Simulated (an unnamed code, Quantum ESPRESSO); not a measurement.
# KCl (Pm-3m): from the cell to the phonon bands, part 2 of 4

How does KCl (Pm-3m) vibrate, and is this structure a minimum?

Quantum ESPRESSO 7.5; DFT LDA, scalar-relativistic, plane waves, PseudoDojo norm-conserving pseudopotentials.

So far. Step 2 (A probe with smearing): A gap of 4.4 eV opens on this mesh, so the crystal is taken as an insulator; the start stands at -3.2 GPa. Step 4 (Self-consistent run for the response): The cell stands at -0.005 GPa, close enough for phonons. The relaxed cell has a = 3.635 Å (conventional setting).

### 5. Linear response on the mesh

Linear response treats each wavevector in the unit cell, with no supercell; the 2×2×2 mesh fixes the range of the force constants to be had.

The input, ph.in:

```
phonons
 &inputph
    prefix='x',
    outdir='./tmp',
    fildyn='x.dyn',
    tr2_ph=1.0d-18,
    epsil=.true.,
    ldisp=.true.,
    nq1=2,
    nq2=2,
    nq3=2,
 /
```

The run is started by

```
$ OMP_NUM_THREADS=1 mpirun -n 2 ph.x -nk 2 -in ph.in > ph.out
```

Numbers of over 12 decimals in the logs are rounded to 6 here.

The log of the run:

```text
[banners, grids, parts of the stress and lines that vanish by symmetry left out]
[banner, memory and clock lines left out]
Program PHONON v.7.5

     ./tmp/x.save/

     IMPORTANT: XC functional enforced from input :
     Exchange-correlation= PW
                           (   1   4   0   0   0   0   0)
     Any further DFT definition will be discarded
     Please, verify this is what you really want

     G-vector sticks info

     Reading collected, re-writing distributed wavefunctions in ./tmp/

     Dynamical matrices for ( 2, 2, 2)  uniform grid of q-points
     (   4 q-points):
       N         xq(1)         xq(2)         xq(3)
       1   0.000000000   0.000000000   0.000000000
       2   0.000000000   0.000000000  -0.500000000
       3   0.000000000  -0.500000000  -0.500000000
       4  -0.500000000  -0.500000000  -0.500000000

     Number and degeneracy of irreps per q-point
       N         xq(1)         xq(2)         xq(3)   N irreps
       1   0.000000000   0.000000000   0.000000000       2
        3   3
       2   0.000000000   0.000000000  -0.500000000       4
[...]
3   0.000000000  -0.500000000  -0.500000000       4
[...]
4  -0.500000000  -0.500000000  -0.500000000       2
        3   3

     Calculation of q =    0.0000000   0.0000000   0.0000000

     phonons

     bravais-lattice index     =            0
     lattice parameter (alat)  =       6.8699  a.u.
     unit-cell volume          =     324.2241 (a.u.)^3
     number of atoms/cell      =            2
     number of atomic types    =            2
     kinetic-energy cut-off    =      72.0000  Ry
     charge density cut-off    =     288.0000  Ry
     convergence threshold     =      1.0E-18
     beta                      =       0.7000
     number of iterations used =            4
     Exchange-correlation= PW
                           (   1   4   0   0   0   0   0)

     celldm(1)=    6.86987  celldm(2)=    0.00000  celldm(3)=    0.00000
     celldm(4)=    0.00000  celldm(5)=    0.00000  celldm(6)=    0.00000

     crystal axes: (cart. coord. in units of alat)
               a(1) = (  1.0000  0.0000  0.0000 )
               a(2) = (  0.0000  1.0000  0.0000 )
               a(3) = (  0.0000  0.0000  1.0000 )

     reciprocal axes: (cart. coord. in units 2 pi/alat)
               b(1) = (  1.0000  0.0000  0.0000 )
               b(2) = (  0.0000  1.0000  0.0000 )
               b(3) = (  0.0000  0.0000  1.0000 )

     Atoms inside the unit cell:

     Cartesian axes

     site n.  atom      mass           positions (alat units)
        1  K      39.0983   tau(    1) = (    0.00000    0.00000    0.00000  )
        2  Cl     35.4500   tau(    2) = (    0.50000    0.50000    0.50000  )

     Computing dynamical matrix for
                    q = (   0.0000000   0.0000000   0.0000000 )

     49 Sym.Ops. (with q -> -q+G )

     G cutoff =  344.2941  (  26865 G-vectors)     FFT grid: ( 40, 40, 40)
     number of k points=    20

     PseudoPot. # 1 for K  read from file:
     ./pseudo/K.upf
     Pseudo is Norm-conserving + core correction, Zval =  9.0

     PseudoPot. # 2 for Cl read from file:
     ./pseudo/Cl.upf
     Pseudo is Norm-conserving + core correction, Zval =  7.0

     Mode symmetry, O_h (m-3m)  point group:

     Electric field:
     Dielectric constant
     Born effective charges in two ways

     Atomic displacements:
     There are    2 irreducible representations

     Representation     1      3 modes -  To be done

     Representation     2      3 modes -  To be done

     Alpha used in Ewald sum =   2.8000

     Electric Fields Calculation

      thresh= 1.000E-02 alpha_mix =  0.700 |ddv_scf|^2 =  1.350E-07

      [... iterations left out ...]
      thresh= 8.888E-10 alpha_mix =  0.700 |ddv_scf|^2 =  3.250E-20

     End of electric fields calculation

          Dielectric constant in cartesian axis

          (       2.835250861       0.000000000       0.000000000 )
          (       0.000000000       2.835250861       0.000000000 )
          (       0.000000000       0.000000000       2.835250861 )

          Effective charges (d Force / dE) in cartesian axis without acoustic sum rule applied (asr)

           atom    1  K     Mean Z*:        1.18480
      Ex  (        1.18480        0.00000        0.00000 )
      Ey  (        0.00000        1.18480        0.00000 )
      Ez  (        0.00000        0.00000        1.18480 )
           atom    2  Cl    Mean Z*:       -1.18882
      Ex  (       -1.18882        0.00000        0.00000 )
      Ey  (        0.00000       -1.18882        0.00000 )
      Ez  (        0.00000        0.00000       -1.18882 )

          Effective charges Sum: Mean:       -0.00402
             -0.00402        0.00000        0.00000
              0.00000       -0.00402        0.00000
              0.00000        0.00000       -0.00402

          Effective charges (d Force / dE) in cartesian axis with asr applied:
           atom    1  K     Mean Z*:        1.18681
      E*x (        1.18681        0.00000        0.00000 )
      E*y (        0.00000        1.18681        0.00000 )
      E*z (        0.00000        0.00000        1.18681 )
           atom    2  Cl    Mean Z*:       -1.18681
      E*x (       -1.18681        0.00000        0.00000 )
      E*y (        0.00000       -1.18681        0.00000 )
      E*z (        0.00000        0.00000       -1.18681 )

     Representation #   1 modes #   1   2   3

     Self-consistent Calculation

      thresh= 1.000E-02 alpha_mix =  0.700 |ddv_scf|^2 =  3.870E-07

      [... iterations left out ...]
      thresh= 1.023E-09 alpha_mix =  0.700 |ddv_scf|^2 =  8.800E-20

     End of self-consistent calculation

     Convergence has been achieved

     Representation #   2 modes #   4   5   6

     Self-consistent Calculation

[...]
[... iterations left out ...]
[...]
End of self-consistent calculation

     Convergence has been achieved

     Number of q in the star =    1
     List of q in the star:
[...]
Dielectric constant in cartesian axis

          (       2.835250861       0.000000000       0.000000000 )
          (       0.000000000       2.835250861       0.000000000 )
          (       0.000000000       0.000000000       2.835250861 )

          Effective charges (d Force / dE) in cartesian axis without acoustic sum rule applied (asr)

           atom    1  K     Mean Z*:        1.18480
      Ex  (        1.18480        0.00000        0.00000 )
      Ey  (        0.00000        1.18480        0.00000 )
      Ez  (        0.00000        0.00000        1.18480 )
           atom    2  Cl    Mean Z*:       -1.18882
      Ex  (       -1.18882        0.00000        0.00000 )
      Ey  (        0.00000       -1.18882        0.00000 )
      Ez  (        0.00000        0.00000       -1.18882 )

          Effective charges Sum: Mean:       -0.00402
             -0.00402        0.00000        0.00000
              0.00000       -0.00402        0.00000
              0.00000        0.00000       -0.00402

          Effective charges (d Force / dE) in cartesian axis with asr applied:
           atom    1  K     Mean Z*:        1.18681
      E*x (        1.18681        0.00000        0.00000 )
      E*y (        0.00000        1.18681        0.00000 )
      E*z (        0.00000        0.00000        1.18681 )
           atom    2  Cl    Mean Z*:       -1.18681
      E*x (       -1.18681        0.00000        0.00000 )
      E*y (        0.00000       -1.18681        0.00000 )
      E*z (        0.00000        0.00000       -1.18681 )

          Effective charges (d P / du) in cartesian axis

           atom      1K
      Px  (        1.18480        0.00000        0.00000 )
      Py  (        0.00000        1.18480        0.00000 )
      Pz  (        0.00000        0.00000        1.18480 )
           atom      2Cl
      Px  (       -1.18882        0.00000        0.00000 )
      Py  (        0.00000       -1.18882        0.00000 )
      Pz  (        0.00000        0.00000       -1.18882 )

     Diagonalizing the dynamical matrix

     q = (    0.000000000   0.000000000   0.000000000 )

 **************************************************************************
     freq (    1) =      -0.031243 [THz] =      -1.042155 [cm-1]
     freq (    2) =      -0.031243 [THz] =      -1.042155 [cm-1]
     freq (    3) =      -0.031243 [THz] =      -1.042155 [cm-1]
     freq (    4) =       4.085131 [THz] =     136.265292 [cm-1]
     freq (    5) =       4.085131 [THz] =     136.265292 [cm-1]
     freq (    6) =       4.085131 [THz] =     136.265292 [cm-1]
 **************************************************************************

     Mode symmetry, O_h (m-3m)  point group:

     freq (   1-   3) =         -1.0  [cm-1]   --> T_1u G_15  G_4- I
     freq (   4-   6) =        136.3  [cm-1]   --> T_1u G_15  G_4- I

     Calculation of q =    0.0000000   0.0000000  -0.5000000
     [... set-up and bands at k+q left out ...]

     Mode symmetry, D_4h(4/mmm) point group:

     Atomic displacements:
     There are    4 irreducible representations

     Representation     1      1 modes -  To be done

     Representation     2      2 modes -  To be done

[...]
Message from routine init_vloc:
     Interpolation table for Vloc re-allocated

     Alpha used in Ewald sum =   2.8000

     Representation #   1 mode #   1

     Self-consistent Calculation

[...]
[... iterations left out ...]
[...]
End of self-consistent calculation

     Convergence has been achieved

     Representation #   2 modes #   2   3

     Self-consistent Calculation

[...]
End of self-consistent calculation

     Convergence has been achieved

     Representation #   3 mode #   4

[...]
Convergence has been achieved

     Representation #   4 modes #   5   6

[...]
Convergence has been achieved

     Number of q in the star =    3
     List of q in the star:
[...]
Diagonalizing the dynamical matrix

     q = (    0.000000000   0.000000000  -0.500000000 )

 **************************************************************************
     freq (    1) =       2.611588 [THz] =      87.113189 [cm-1]
     freq (    2) =       2.611588 [THz] =      87.113189 [cm-1]
     freq (    3) =       2.891950 [THz] =      96.465052 [cm-1]
     freq (    4) =       2.891950 [THz] =      96.465052 [cm-1]
     freq (    5) =       5.153526 [THz] =     171.903124 [cm-1]
     freq (    6) =       5.329991 [THz] =     177.789365 [cm-1]
 **************************************************************************

     Mode symmetry, D_4h(4/mmm) point group:

     freq (   1-   2) =         87.1  [cm-1]   --> E_u  X_5' M_5'
     freq (   3-   4) =         96.5  [cm-1]   --> E_g  X_5  M_5
     freq (   5-   5) =        171.9  [cm-1]   --> A_2u X_4' M_4'
     freq (   6-   6) =        177.8  [cm-1]   --> A_1g X_1  M_1

     Calculation of q =    0.0000000  -0.5000000  -0.5000000
     [... set-up and bands at k+q left out ...]

     Mode symmetry, D_4h(4/mmm) point group:

     Atomic displacements:
     There are    4 irreducible representations

[...]
Alpha used in Ewald sum =   2.8000

     Representation #   1 mode #   1

[...]
Convergence has been achieved

     Representation #   2 mode #   2

[...]
Convergence has been achieved

     Representation #   3 modes #   3   4

[...]
Convergence has been achieved

     Representation #   4 modes #   5   6

[...]
Convergence has been achieved

     Number of q in the star =    3
     List of q in the star:
[...]
3  -0.500000000   0.000000000  -0.500000000

     Diagonalizing the dynamical matrix

     q = (    0.000000000  -0.500000000  -0.500000000 )

 **************************************************************************
     freq (    1) =       2.405683 [THz] =      80.244951 [cm-1]
     freq (    2) =       2.549203 [THz] =      85.032270 [cm-1]
     freq (    3) =       3.484419 [THz] =     116.227717 [cm-1]
     freq (    4) =       3.484419 [THz] =     116.227717 [cm-1]
     freq (    5) =       5.076322 [THz] =     169.327863 [cm-1]
     freq (    6) =       5.076322 [THz] =     169.327863 [cm-1]
 **************************************************************************

     Mode symmetry, D_4h(4/mmm) point group:

     freq (   1-   1) =         80.2  [cm-1]   --> A_2u X_4' M_4'
     freq (   2-   2) =         85.0  [cm-1]   --> B_1u X_2' M_2'
     freq (   3-   4) =        116.2  [cm-1]   --> E_u  X_5' M_5'
     freq (   5-   6) =        169.3  [cm-1]   --> E_u  X_5' M_5'

     Calculation of q =   -0.5000000  -0.5000000  -0.5000000
     [... set-up and bands at k+q left out ...]

     Mode symmetry, O_h (m-3m)  point group:

     Atomic displacements:
     There are    2 irreducible representations

     Representation     1      3 modes -  To be done

     Representation     2      3 modes -  To be done

     Alpha used in Ewald sum =   2.8000

     Representation #   1 modes #   1   2   3

     Self-consistent Calculation

[...]
[... iterations left out ...]
[...]
End of self-consistent calculation

     Convergence has been achieved

     Representation #   2 modes #   4   5   6

     Self-consistent Calculation

      thresh= 1.000E-02 alpha_mix =  0.700 |ddv_scf|^2 =  1.579E-06

      [... iterations left out ...]
      thresh= 1.564E-10 alpha_mix =  0.700 |ddv_scf|^2 =  6.969E-21

     End of self-consistent calculation

     Convergence has been achieved

     Number of q in the star =    1
     List of q in the star:
          1  -0.500000000  -0.500000000  -0.500000000

     Diagonalizing the dynamical matrix

     q = (   -0.500000000  -0.500000000  -0.500000000 )

 **************************************************************************
     freq (    1) =       3.852600 [THz] =     128.508913 [cm-1]
     freq (    2) =       3.852600 [THz] =     128.508913 [cm-1]
     freq (    3) =       3.852600 [THz] =     128.508913 [cm-1]
     freq (    4) =       4.594612 [THz] =     153.259775 [cm-1]
     freq (    5) =       4.594612 [THz] =     153.259775 [cm-1]
     freq (    6) =       4.594612 [THz] =     153.259775 [cm-1]
 **************************************************************************

     Mode symmetry, O_h (m-3m)  point group:

     freq (   1-   3) =        128.5  [cm-1]   --> T_1u G_15  G_4-
     freq (   4-   6) =        153.3  [cm-1]   --> T_2g G_25' G_5+
```

Numbers from this step:

```yaml
miss_of_the_charge_sum_rule: 0.004020 e
largest_acoustic_frequency_at_the_zone_centre_before_the_sum_rule: -1.04 cm⁻¹
highest_optical_zone_centre_mode_no_lo_to_term: 136.3 cm⁻¹
lowest_optical_zone_centre_mode: 136.3 cm⁻¹
mean_high_frequency_dielectric_constant: 2.835
largest_born_charge_in_size_third_of_the_trace: 1.189 e
lowest_mode_on_the_q_mesh_acoustic_ones_at_the_zone_centre_apart: 80.24 cm⁻¹
```

Frequencies (cm⁻¹) at each irreducible wavevector; negative means imaginary. Frequencies by wavevector:

```
 q (fractions)  star  mode 1  mode 2  mode 3  mode 4  mode 5  mode 6
         0 0 0     1   -1.04   -1.04   -1.04   136.3   136.3   136.3
      0 0 -0.5     3   87.11   87.11   96.47   96.47   171.9   177.8
   0 -0.5 -0.5     3   80.24   85.03   116.2   116.2   169.3   169.3
-0.5 -0.5 -0.5     1   128.5   128.5   128.5   153.3   153.3   153.3
```

Optical modes; normalised displacements of the dynamical-matrix file. The modes at Γ (shares of kinetic energy by element, %):

```
mode  frequency (cm⁻¹)  symmetry  K %  Cl %
   1             136.3       T1u   48    52
   2             136.3       T1u   48    52
   3             136.3       T1u   48    52
```

Displacements in mode 2 (136.3 cm⁻¹), the largest set to 1:
```
K1   0.00  0.00 -0.91
Cl2  0.00  0.00  1.00
```

Born charge (rows field, columns displacement), before the sum rule (e), principal values of the symmetric part by kind of site:

```
atom  atoms with these values    low  middle   high   mean
  K1                        1   1.18    1.18   1.18   1.18
 Cl2                        1  -1.19   -1.19  -1.19  -1.19
```

In full for Cl2:

```
-1.19  0.00  0.00
 0.00 -1.19  0.00
 0.00  0.00 -1.19
```

High-frequency dielectric tensor:

```
2.84 0.00 0.00
0.00 2.84 0.00
0.00 0.00 2.84
```

The acoustic modes at Γ come out as far as 1.0 cm⁻¹ from zero, where they should vanish, a small numerical error; the Born charges miss their sum rule by 0.0040 e, which is good.

### 6. Fourier transform to real space

The dynamical matrices of the mesh are Fourier-transformed to force constants in real space, after the long-range dipole part is taken out.

The input, q2r.in:

```
 &input
    fildyn='x.dyn',
    zasr='simple',
    flfrc='x.fc',
 /
```

The run is started by

```
$ q2r.x < q2r.in > q2r.out
```

The log of the run:

```text
[banners, grids, parts of the stress and lines that vanish by symmetry left out]
[banner, memory and clock lines left out]
Program Q2R v.7.5

  reading grid info from file x.dyn0

  reading force constants from file x.dyn1
 macroscopic fields = T
   2.83525   0.00000   0.00000
   0.00000   2.83525   0.00000
[...]
na=            1
[...]
na=            2
[...]
0.00000  -1.18882   0.00000
   0.00000   0.00000  -1.18882
  alpha Ewald:    1.195466
  nqs=            1
 q=   0.00000000  0.00000000  0.00000000
  reading force constants from file x.dyn2
  alpha Ewald:    1.195466
  nqs=            3
 q=   0.00000000  0.00000000 -0.50000000
[...]
reading force constants from file x.dyn3
  alpha Ewald:    1.195466
  nqs=            3
[...]
q=  -0.50000000  0.00000000 -0.50000000
  reading force constants from file x.dyn4
  alpha Ewald:    1.195466
  nqs=            1
 q=  -0.50000000 -0.50000000 -0.50000000

      q-space grid ok, #points =    8

      fft-check success (sum of imaginary terms < 10^-12)
```

### 7. Interpolated phonon bands

From the force constants any wavevector is cheap; points of the mesh come back as solved, but for the sum rule and, in polar crystals, the LO-TO term at Γ; the rest is interpolation.

The input, matdyn.in:

```
 &input
    asr='simple',
    flfrc='x.fc',
    flfrq='x.freq',
    flvec='x.modes',
    q_in_band_form=.true.,
    q_in_cryst_coord=.true.,
 /
8
  0.0000000   0.0000000   0.0000000  12  ! GAMMA
  0.0000000   0.5000000   0.0000000  12  ! X
  0.5000000   0.5000000   0.0000000  12  ! M
  0.0000000   0.0000000   0.0000000  12  ! GAMMA
  0.5000000   0.5000000   0.5000000  12  ! R
  0.0000000   0.5000000   0.0000000   1  ! X
  0.5000000   0.5000000   0.5000000  12  ! R
  0.5000000   0.5000000   0.0000000   1  ! M
```

The run is started by

```
$ matdyn.x -in matdyn.in > matdyn.out
```

The log of the run:

```text
[banner, memory and clock lines left out]
Program MATDYN v.7.5

 mass for atomic type   1 not given; uses mass from file x.fc
 mass for atomic type   2 not given; uses mass from file x.fc
```

This step gave:

```yaml
lowest_frequency_on_the_path: 0 cm⁻¹
```

Matdyn.x, sum rule simple. Phonon branches along the path, in cm⁻¹:

```
    point  branch 1  branch 2  branch 3  branch 4  branch 5  branch 6
        Γ         0         0         0       136       136       214
  halfway        48        48       103       124       124       207
        X        87        87        96        96       172       178
  halfway        84        91       110       124       159       169
        M        80        85       116       116       169       169
  halfway        60        83       114       122       154       175
        Γ         0         0         0       136       136       214
  halfway        90        90       130       143       143       153
        R       128       128       128       153       153       153
  halfway       107       108       119       124       152       164
        X        87        87        96        96       172       178
jump to R       128       128       128       153       153       153
  halfway       107       120       120       124       163       163
        M        80        85       116       116       169       169
```

The phonon branches as a text plot (rows in cm⁻¹):

```
    210 |****                   *****
    201 |    *                 *
    192 |     *               *      *
    183 |      *             *        *
    174 |       ****                                   ***
    165 |      * ** *********          *           *****    *****
    156 |          **     ***           * *************   **
    147 |     *              **         ******  **         *
    138 |**               ***  *********          *
    129 |  *        *    *    ***       ***   ***  *      ***
    121 |   **     * ****    *         *   ***  ******     ******
    112 |     *   * **  ***               *       *** *     **
    103 |   *  * * *       ***        *  *          ****      *
     94 |       *****     * *           *             ****    **
     85 |      ***********    *                         **     **
     76 |               ****         * *
     67 |  *  *             ** *      *
     58 |    *                *     *
     49 |   *                *  *    *
     40 | *                   **
     31 |  *                   **  **
     22 |*                      **
     13 | *                      * *
      4 |*                        *
         Γ      X      M          Γ            R        X|R     M
```

All branches are real along the path.

[end of part 2 of 4]

[Host names and launcher messages were left out of these logs when they were recorded.]

[Logs are printed without paths, hosts, clocks, repeated set-up lines and the standing remarks that a program may print on its own settings, such as how far it seeks lower states.]

[Hosts, paths, dates, database ids (printed as entryN), source tags and the programs' standing remarks are cut or masked in the printed files.]
